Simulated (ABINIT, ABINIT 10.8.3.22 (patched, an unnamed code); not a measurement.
# Li2HN (R3m): one start, several treatments of the self-energy

Wanted: the gap of Li2HN (R3m) under several approximations, with cost.

Main program and level: ABINIT 10.8.3.22 (patched build); PBEsol and many-body steps on it, plane waves.

This is a report of a sequence of runs, with most program output left out.

## (1) The starting structure

Symmetry: R3m, No. 160, trigonal system. Conventional cell: a = 3.603 Å, b = 3.603 Å, c = 9.097 Å, α = 90.00°, β = 90.00°, γ = 120.00°. Nearest to Li lie 1 H at 1.76 Å and 3 N at 2.09 Å. Nearest to Li lie 4 N at 2.07 to 2.29 Å and 3 H at 2.08 Å. Nearest to H lie 1 N at 1.03 Å and 4 Li at 1.76 to 2.08 Å. Nearest to N lie 1 H at 1.03 Å and 7 Li at 2.07 to 2.29 Å. Farther neighbours and most contacts between anions are not listed.

The cell and positions are those that the Materials Project relaxed with its own functionals (PBE, PBE+U or r2SCAN), kept fixed.

## (2) Empty states on the mesh, 4×4×4 mesh, 91 bands

This step: ABINIT 10.8.3.22 (patched build); DFT, PBEsol, plane waves, norm-conserving pseudopotentials.

The sums over transitions need many empty states on a uniform mesh; this step solves for them.

run.abi reads:

```
acell 3*1.0 Angstrom
rprim 
  1.801550854310 1.040125870694 3.032341226900
  -1.801550854310 1.040125870694 3.032341226900
  0.000000000000 -2.080251741389 3.032341226900
ntypat 3
znucl 3 1 7
natom 4
typat 1 1 2 3
xred 
  0.282210000000 0.282210000000 0.282210000000
  0.747246000000 0.747246000000 0.747246000000
  0.088517000000 0.088517000000 0.088517000000
  0.975026000000 0.975026000000 0.975026000000
pp_dirpath "pseudos"
pseudos "Li.upf, H.upf, N.upf"
ecut 36
ngkpt 4 4 4
nshiftk 1
shiftk 0 0 0
kptopt 1
chksymbreak 0
iscf -2
irdden 1
istwfk *1
nband 91
nbdbuf 8
tolwfr 1e-09
nstep 60
prtvol 0
indata_prefix "in"
outdata_prefix "out"
tmpdata_prefix "tmp"
```

Run with:

```sh
$ abinit run.abi > log
```

Wall time 65 s (1 MPI rank of Arm Neoverse V1, shared host); peak memory 0.1 GiB.

Numbers from this step:

```
gap                                                           : 2.408 eV
k of the valence top                                          : 0, 0, 0
k of the conduction bottom                                    : 0, 0, 0
least direct gap                                              : 2.408 eV
k points computed                                             : 13
lowest point of the top converged band, above the valence top : 89.4855 eV
```

On this mesh the gap is 2.408 eV.

The density comes from a self-consistent run that is not shown.

## (3) Screening, 4×4×4 mesh, 37 bands, screening to 114.3 eV

The RPA dielectric matrix is built and inverted for each q.

This step: RPA screening on PBEsol, plane waves, norm-conserving pseudopotentials.

Changes to run.abi since step 2:

```diff
@@ -22,10 +22,11 @@
 chksymbreak 0
-iscf -2
-irdden 1
 istwfk *1
-nband 91
-nbdbuf 8
-tolwfr 1e-09
-nstep 60
-prtvol 0
+occopt 1
+irdwfk 1
+optdriver 3
+nband 37
+ecuteps 4.2
+inclvkb 2
+awtr 1
+symchi 1
 indata_prefix "in"
```

Run with:

```sh
$ abinit run.abi > log
```

The job ended after 21 s (1 MPI rank; peak memory 0.19 GiB).

Numbers from this step:

- ε∞ with local fields, on this mesh, along the program's q direction: 3.634
- the same without local fields: 4.152
- plasma frequency: 22.03 eV
- plane waves in the screening matrix: 101

Local fields lower ε∞ by 12 %. On a Γ-centred mesh this coarse the value itself is usually too large, while a short band sum pulls it down.

## (4) G0W0, Godby-Needs plasmon pole

The self-energy is evaluated for the states that the input lists, and the levels follow from it, in one-shot runs by the linearised quasiparticle equation.

This step: G0W0 on PBEsol, plane waves, norm-conserving pseudopotentials.

Changes to run.abi since step 3:

```diff
@@ -25,8 +25,15 @@
 irdwfk 1
-optdriver 3
+optdriver 4
 nband 37
+gwcalctyp 0
+ecutsigx 36
+symsigma 1
+nkptgw 1
+kptgw 
+  0.0000000000 0.0000000000 0.0000000000
+bdgw 
+  5 8
 ecuteps 4.2
-inclvkb 2
-awtr 1
-symchi 1
+irdscr 1
+ppmodel 1
 indata_prefix "in"
```

Run with:

```sh
$ abinit run.abi > log
```

Wall time 3.4 s (1 MPI rank); peak memory 0.2 GiB.

Numbers from this step:

```
G0W0 gap on the points computed              : 3.936 eV
starting gap on the mesh                     : 2.408 eV
k of the valence top                         : 0, 0, 0
k of the conduction bottom                   : 0, 0, 0
Z at the valence top                         : 0.772
Z at the conduction bottom                   : 0.819
least direct G0W0 gap on the computed points : 3.936 eV
```

The gap on the mesh goes from 2.41 eV to 3.94 eV, a correction of +1.53 eV.

## (5) G0W0, von der Linden-Horsch plasmon pole

Changes to run.abi since step 4:

```diff
@@ -37,3 +37,3 @@
 irdscr 1
-ppmodel 1
+ppmodel 3
 indata_prefix "in"
```

Run with:

```sh
$ abinit run.abi > log
```

It took 2.9 s on 1 MPI rank; peak memory 0.2 GiB.

Numbers from this step:

```
G0W0 gap on the points computed              : 4.018 eV
starting gap on the mesh                     : 2.408 eV
k of the valence top                         : 0, 0, 0
k of the conduction bottom                   : 0, 0, 0
Z at the valence top                         : 0.848
Z at the conduction bottom                   : 0.882
least direct G0W0 gap on the computed points : 4.018 eV
```

Against G0W0 in ABINIT (4×4×4 mesh, 37 bands, screening to 114.3 eV, Godby-Needs plasmon pole), the gap moves by +0.082 eV.

## (6) G0W0, Hybertsen-Louie plasmon pole

Changes to run.abi since step 5:

```diff
@@ -37,3 +37,3 @@
 irdscr 1
-ppmodel 3
+ppmodel 2
 indata_prefix "in"
```

Run with:

```sh
$ abinit run.abi > log
```

The job ended after 3.9 s (1 MPI rank; peak memory 0.2 GiB).

Numbers from this step:

```yaml
g0w0_gap_on_the_points_computed: 4.16 eV
starting_gap_on_the_mesh: 2.408 eV
k_of_the_valence_top: 0, 0, 0
k_of_the_conduction_bottom: 0, 0, 0
least_direct_g0w0_gap_on_the_computed_points: 4.16 eV
```

Against G0W0 in ABINIT (4×4×4 mesh, 37 bands, screening to 114.3 eV, Godby-Needs plasmon pole), the gap moves by +0.224 eV.

## (7) One-shot COHSEX

This step: one-shot COHSEX on PBEsol, plane waves, norm-conserving pseudopotentials.

Changes to run.abi since step 6:

```diff
@@ -27,3 +27,3 @@
 nband 37
-gwcalctyp 0
+gwcalctyp 7
 ecutsigx 36
@@ -37,3 +37,2 @@
 irdscr 1
-ppmodel 2
 indata_prefix "in"
```

Run with:

```sh
$ abinit run.abi > log
```

The job ended after 2.3 s (1 MPI rank; peak memory 0.17 GiB).

This step gave:

* quasiparticle gap on the points computed: 5.464 eV
* starting gap on the mesh: 2.408 eV
* k of the valence top: 0, 0, 0
* k of the conduction bottom: 0, 0, 0
* least direct quasiparticle gap on the computed points: 5.464 eV

Against G0W0 in ABINIT (4×4×4 mesh, 37 bands, screening to 114.3 eV, Godby-Needs plasmon pole), the gap moves by +1.528 eV.

## (8) One-shot Hartree-Fock

This step: one-shot Hartree-Fock on PBEsol, plane waves, norm-conserving pseudopotentials.

Changes to run.abi since step 7:

```diff
@@ -26,4 +26,4 @@
 optdriver 4
-nband 37
-gwcalctyp 7
+nband 10
+gwcalctyp 5
 ecutsigx 36
@@ -35,4 +35,4 @@
   5 8
-ecuteps 4.2
-irdscr 1
+ixc_sigma 40
+fftgw 31
 indata_prefix "in"
```

Run with:

```sh
$ abinit run.abi > log
```

Elapsed: 2.2 s, on 1 MPI rank; peak memory 0.16 GiB.

This step gave:

```
quasiparticle gap on the points computed              : 10.88 eV
starting gap on the mesh                              : 2.408 eV
k of the valence top                                  : 0, 0, 0
k of the conduction bottom                            : 0, 0, 0
least direct quasiparticle gap on the computed points : 10.88 eV
```

Against G0W0 in ABINIT (4×4×4 mesh, 37 bands, screening to 114.3 eV, Godby-Needs plasmon pole), the gap moves by +6.949 eV.

## (9) Screening, 4×4×4 mesh, 37 bands, screening to 114.3 eV

This step: RPA screening on PBEsol, plane waves, norm-conserving pseudopotentials.

Changes to run.abi since step 8:

```diff
@@ -25,14 +25,14 @@
 irdwfk 1
-optdriver 4
-nband 10
-gwcalctyp 5
-ecutsigx 36
-symsigma 1
-nkptgw 1
-kptgw 
-  0.0000000000 0.0000000000 0.0000000000
-bdgw 
-  5 8
-ixc_sigma 40
-fftgw 31
+optdriver 3
+nband 37
+ecuteps 4.2
+inclvkb 2
+awtr 1
+symchi 1
+gwcalctyp 2
+nfreqre 16
+freqremax 40 eV
+nfreqim 8
+spmeth 1
+nomegasf 120
 indata_prefix "in"
```

Run with:

```sh
$ abinit run.abi > log
```

Wall time 25 s (1 MPI rank); peak memory 0.22 GiB.

Numbers from this step:

| Property | Result |
| --- | --- |
| ε∞ with local fields, on this mesh, along the program's q direction | 3.650 |
| the same without local fields | 4.171 |
| plasma frequency | 22.03 eV |
| plane waves in the screening matrix | 101 |

## (10) G0W0, contour deformation

This step: G0W0 on PBEsol, plane waves, norm-conserving pseudopotentials.

Changes to run.abi since step 9:

```diff
@@ -25,14 +25,14 @@
 irdwfk 1
-optdriver 3
+optdriver 4
 nband 37
+gwcalctyp 2
+ecutsigx 36
+symsigma 1
+nkptgw 1
+kptgw 
+  0.0000000000 0.0000000000 0.0000000000
+bdgw 
+  5 8
 ecuteps 4.2
-inclvkb 2
-awtr 1
-symchi 1
-gwcalctyp 2
-nfreqre 16
-freqremax 40 eV
-nfreqim 8
-spmeth 1
-nomegasf 120
+irdscr 1
 indata_prefix "in"
```

Run with:

```sh
$ abinit run.abi > log
```

Elapsed: 3.1 s, on 1 MPI rank; peak memory 0.24 GiB.

This step gave:

* G0W0 gap on the points computed: 3.969 eV
* starting gap on the mesh: 2.408 eV
* k of the valence top: 0, 0, 0
* k of the conduction bottom: 0, 0, 0
* least direct G0W0 gap on the computed points: 3.969 eV

Against G0W0 in ABINIT (4×4×4 mesh, 37 bands, screening to 114.3 eV, Godby-Needs plasmon pole), the gap moves by +0.033 eV.

## (11) Side by side

Times are wall times on 1 MPI rank of Arm Neoverse V1, shared host, good to a factor of about two. A run's time includes the screening step that it read.

| run | mesh | bands | screening cutoff (eV) | DFT gap (eV) | gap on the mesh (eV) | direct (eV) | ε∞ used | time |
| --- | --- | --- | --- | --- | --- | --- | --- | --- |
| G0W0, Godby-Needs plasmon pole | 4×4×4 | 37 | 114.3 | 2.408 | 3.936 | 3.936 | 3.63 | 24 s |
| G0W0, von der Linden-Horsch plasmon pole | 4×4×4 | 37 | 114.3 | 2.408 | 4.018 | 4.018 | 3.63 | 24 s |
| G0W0, Hybertsen-Louie plasmon pole | 4×4×4 | 37 | 114.3 | 2.408 | 4.160 | 4.160 | 3.63 | 25 s |
| one-shot COHSEX | 4×4×4 | 37 | 114.3 | 2.408 | 5.464 | 5.464 | 3.63 | 23 s |
| one-shot Hartree-Fock | 4×4×4 | - | - | 2.408 | 10.885 | 10.885 | - | 2.2 s |
| G0W0, contour deformation | 4×4×4 | 37 | 114.3 | 2.408 | 3.969 | 3.969 | 3.65 | 28 s |

## (12) Summary of results

| Property | Result |
| --- | --- |
| G0W0, Godby-Needs plasmon pole | 3.936 eV |
| G0W0, von der Linden-Horsch plasmon pole | 4.018 eV |
| G0W0, Hybertsen-Louie plasmon pole | 4.160 eV |
| one-shot COHSEX | 5.464 eV |
| one-shot Hartree-Fock | 10.885 eV |
| G0W0, contour deformation | 3.969 eV |
| known limits | not at the basis limit; coarse k mesh |

**Reading.** G0W0, von der Linden-Horsch plasmon pole: +0.082 eV against G0W0, Godby-Needs plasmon pole. G0W0, Hybertsen-Louie plasmon pole: +0.224 eV against G0W0, Godby-Needs plasmon pole. One-shot COHSEX: +1.528 eV against G0W0, Godby-Needs plasmon pole. One-shot Hartree-Fock: +6.949 eV against G0W0, Godby-Needs plasmon pole. G0W0, contour deformation: +0.033 eV against G0W0, Godby-Needs plasmon pole. Bare exchange alone opens the gap to 10.88 eV; against G0W0, correlation takes back 6.95 eV. Static COHSEX lies above G0W0: it lacks the factor Z and overstates the Coulomb hole of the filled states. Bands and cutoff are finite, so the gap is not at the basis limit. The miss can reach some tenths of an eV and take either sign; the mesh is an error of its own. In the G0W0 runs levels were corrected at 1 k point alone, so a gap called «on the mesh» is the least over those, and an edge elsewhere would be missed. The 4×4×4 mesh is coarse for this cell, which bears on the long-range parts of exchange and screening.

[Paths, hosts, dates, memory and timing lines, banners, echoed tables and standing remarks are left out of the program output.]

[Logs are printed without paths, hosts, clocks, repeated set-up lines and the standing remarks that a program may print on its own settings, such as how far it seeks lower states.]

[Runs of the session that timed out or met a known fault of the program may be left out.]

[Hosts, paths, dates, database ids (printed as entryN), source tags and the programs' standing remarks are cut or masked in the printed files.]

[G0W0 gaps are taken among the corrected bands and points alone; a level outside them can change the order at an edge.]

[Where the unnamed code stands beside ABINIT at settings called matched, ABINIT's density can come from a denser mesh and the files from another edition; pairs whose starting gaps differed by over 0.03 eV were left out, so agreement reads better than it is.]
